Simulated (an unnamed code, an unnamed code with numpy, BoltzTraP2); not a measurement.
# SrCl2: deformation potentials from strained cells, part 2 of 2

Aim: how do the band edges of SrCl2 move and split under small strains? The cell was relaxed beforehand at this level; its volume lies 7.4 % under that of the starting entry.

unnamed code; DFT LDA, scalar-relativistic, plane waves, PAW.

So far. Step 6 (Strained cell: along z, +0.5 %): At this level the gap is 5.09 eV on the k-mesh of the self-consistent run, which can miss the band edges. Step 7 (Strained cell: along z, -0.5 %): The run ends at a pressure of 0.22 GPa.

**9. Strained cell: shear along [111], -0.5 %**

The same strain reversed: the difference of the two runs gives the linear term.

The cell differs from the one that the last finished run ended in (a 4.833 → 4.785 Å, b 4.833 → 4.785 Å, c 4.833 → 4.785 Å, α 59.3 → 60.7°, β 59.3 → 60.7°, γ 59.3 → 60.7°).

The input, input.yaml:

```yaml
crystal:
  lattice:
    - [-0.0340017344, 3.3831725741, 3.3831725741]
    - [3.3831725741, -0.0340017344, 3.3831725741]
    - [3.3831725741, 3.3831725741, -0.0340017344]
  atoms:
    - { symbol: Sr, position: [0.0, 0.0, 0.0] }
    - { symbol: Cl, position: [0.25, 0.25, 0.25] }
    - { symbol: Cl, position: [0.75, 0.75, 0.75] }
kpoints:
  mp_grid: { grid: [6, 6, 6] }
hamiltonian:
  xc: lda
scf:
  occupations: { method: gaussian, width: 0.01 }
  n_extra_bands: 6
output:
  forces: true
  stress: true
  eigenvalues: true
  eigenstates:
    kpoints:
      - [0.0, 0.5, 0.5]
      - [0.5, 0.0, 0.5]
      - [0.5, 0.5, 0.0]
      - [0.0, 0.0, 0.0]
      - [0.0, 0.5, 0.5]
      - [0.5, 0.0, 0.5]
      - [0.5, 0.5, 0.0]
  write_potential: true
  volumetric_format: npy
relax:
  adjacent_minimum: "off"
  f_tol: 0.002
  max_steps: 30
```

Run with:

```console
dft run input.yaml --threads 2 --pin off --max-ram 5120MiB --backend cpu --events-out ev --progress --plain --runs-dir out
```

Numbers of over 12 decimals in the logs are rounded to 6 here.

Log:

```text
[...]
Crystal: 3 atoms, lattice volume = 78.614 Å³
Basis set: ecut = 420 eV, 1465 PW (Γ)
Bands: 18, of which v1, the nominal top of the filled ones, is band 12 counted from 1 (11 counted from 0)
Symmetry: 12 space group operations
[...]
k-points: 32 of 216
[...]
--- Relaxed structure (3 steps of the walk, 3 accepted, 0 SCFs on fresh bases) ---
  F+E_penalty+E_count = -5540.09366832 eV   max|allowed force component| = 4.292e-5 eV/Å
  atoms:
    - { symbol: Sr, position: [1.2776675681988853e-19, -1.4720952416275573e-19, 1.9122282166203757e-19] }
    - { symbol: Cl, position: [0.251056, 0.251056, 0.251056] }
    - { symbol: Cl, position: [0.748944, 0.748944, 0.748944] }
[key lines of the parts left out:]
SCF converged after 4 iterations
Free energy (F): -5540.093668 eV
Fermi energy:    6.173224 eV
P = ⅓ Tr σ = 0.0014 GPa (0.014 kbar)
```

Wall time 7.7 s (2 threads of Arm Neoverse N1, shared host); peak memory 0.33 GiB.

From the run's Fermi level; bands 1 to 12 are filled. Levels at the listed points:

```
 k1   k2   k3  band 10 (eV)  band 11 (eV)  band 12 (eV)  band 13 (eV)  band 14 (eV)  band 15 (eV)
  0  0.5  0.5        -3.046        -3.009        -2.551         2.551         4.471         5.016
0.5    0  0.5        -3.046        -3.009        -2.551         2.551         4.471         5.016
0.5  0.5    0        -3.046        -3.009        -2.551         2.551         4.471         5.016
  0    0    0        -2.944        -2.918        -2.918         2.623         3.227         3.227
  0  0.5  0.5        -3.046        -3.009        -2.551         2.551         4.471         5.016
0.5    0  0.5        -3.046        -3.009        -2.551         2.551         4.471         5.016
0.5  0.5    0        -3.046        -3.009        -2.551         2.551         4.471         5.016
```

The relaxation ends 0.2 meV an atom lower, with a largest force component of 4.3e-5 eV/Å.

**10. Deformation potentials**

Levels of different cells share no zero. Differences between bands need none; single edges are taken against the potential at the nuclei and a deep semicore band.

This step: DFT LDA, scalar-relativistic, plane waves, PAW (unnamed code with numpy post-processing).

Numbers from this step:

- bulk modulus: 44.1 GPa
- conduction volume potential: 3.732 eV, from the deepest semicore band
- valence volume potential: 2.841 eV, from the deepest semicore band
- C11: 81.8 GPa
- C12: 25.2 GPa
- C44: 11.6 GPa
- Ξu of the X valleys: -0.167 eV, Herring-Vogt Xi_u of that conduction valley
- volume deformation potential of the gap: 0.891 eV, dE_gap/dlnV
- pressure coefficient of the gap: -20.2 meV/GPa

Central differences at +-0.005; hydro per unit volume strain; trig: xy = yz = xz; mean over a degenerate set; potential at the nuclei: smooth potential under a Gaussian of 0.2 Å, mean over atoms; neither reference gives absolute potentials. Deformation, by row:

```
strain        band  point  kx (Å⁻¹)  ky (Å⁻¹)  kz (Å⁻¹)  dE/d(strain), from the electrostatic potential at the nuclei (eV)  the same from the deepest semicore band (eV)  lowest branch less the mean (eV)  highest branch less the mean (eV)
 hydro  conduction      X    -0.924         0         0                                                              1.289                                         3.732                                 -                                  -
 hydro  conduction      Γ         0         0         0                                                             -3.492                                        -1.049                                 -                                  -
 hydro     valence      X    -0.924         0         0                                                              0.398                                         2.841                                 -                                  -
    zz  conduction      X    -0.924         0         0                                                              1.347                                         3.787                                 -                                  -
    zz  conduction      X         0         0    -0.924                                                               1.18                                          3.62                                 -                                  -
    zz  conduction      Γ         0         0         0                                                             -3.483                                        -1.043                                 -                                  -
    zz     valence      X    -0.924         0         0                                                              2.624                                         5.064                                 -                                  -
    zz     valence      X         0         0    -0.924                                                             -4.048                                        -1.608                                 -                                  -
  trig  conduction      X    -0.924         0         0                                                             -0.014                                        -0.017                                 -                                  -
  trig  conduction      Γ         0         0         0                                                              0.002                                        -0.001                                 -                                  -
  trig     valence      X    -0.924         0         0                                                             -0.004                                        -0.007                                 -                                  -
```

One per cent more volume, by uniform scaling, moves the gap of 5.10 eV by +9 meV.

**11. Summary of results**

| Property | Result |
| --- | --- |
| bulk modulus | 44.1 GPa |
| conduction volume potential | 3.732 eV, from the deepest semicore band |
| valence volume potential | 2.841 eV, from the deepest semicore band |
| C11 | 81.8 GPa |
| C12 | 25.2 GPa |
| C44 | 11.6 GPa |
| Ξu of the X valleys | -0.167 eV, Herring-Vogt Xi_u of that conduction valley |
| volume deformation potential of the gap | 0.891 eV, dE_gap/dlnV |
| pressure coefficient of the gap | -20.2 meV/GPa |

What this shows: The gap changes by 0.89 eV per unit of uniform volume strain, and by -20 meV per GPa of hydrostatic pressure. Uniform shrinking of the cell narrows the gap. Differences between bands need no reference. Shifts of a single edge depend on the reference, and neither one used here is absolute. The order of the valleys is fragile: by their volume potentials in LDA the Γ valley drops below the X valley at a volume change of about +1.5 %, while the starting entry lies at +8.0 %, beyond that point. Spin–orbit coupling is left out, which can shift and split bands of the heavier elements.

[Launcher and loader lines and one remark on files are left out of these logs.]

[Logs are printed without paths, hosts, clocks, repeated set-up lines and the standing remarks that a program may print on its own settings, such as how far it seeks lower states.]

[Hosts, paths, dates, database ids (printed as entryN), source tags and the programs' standing remarks are cut or masked in the printed files.]
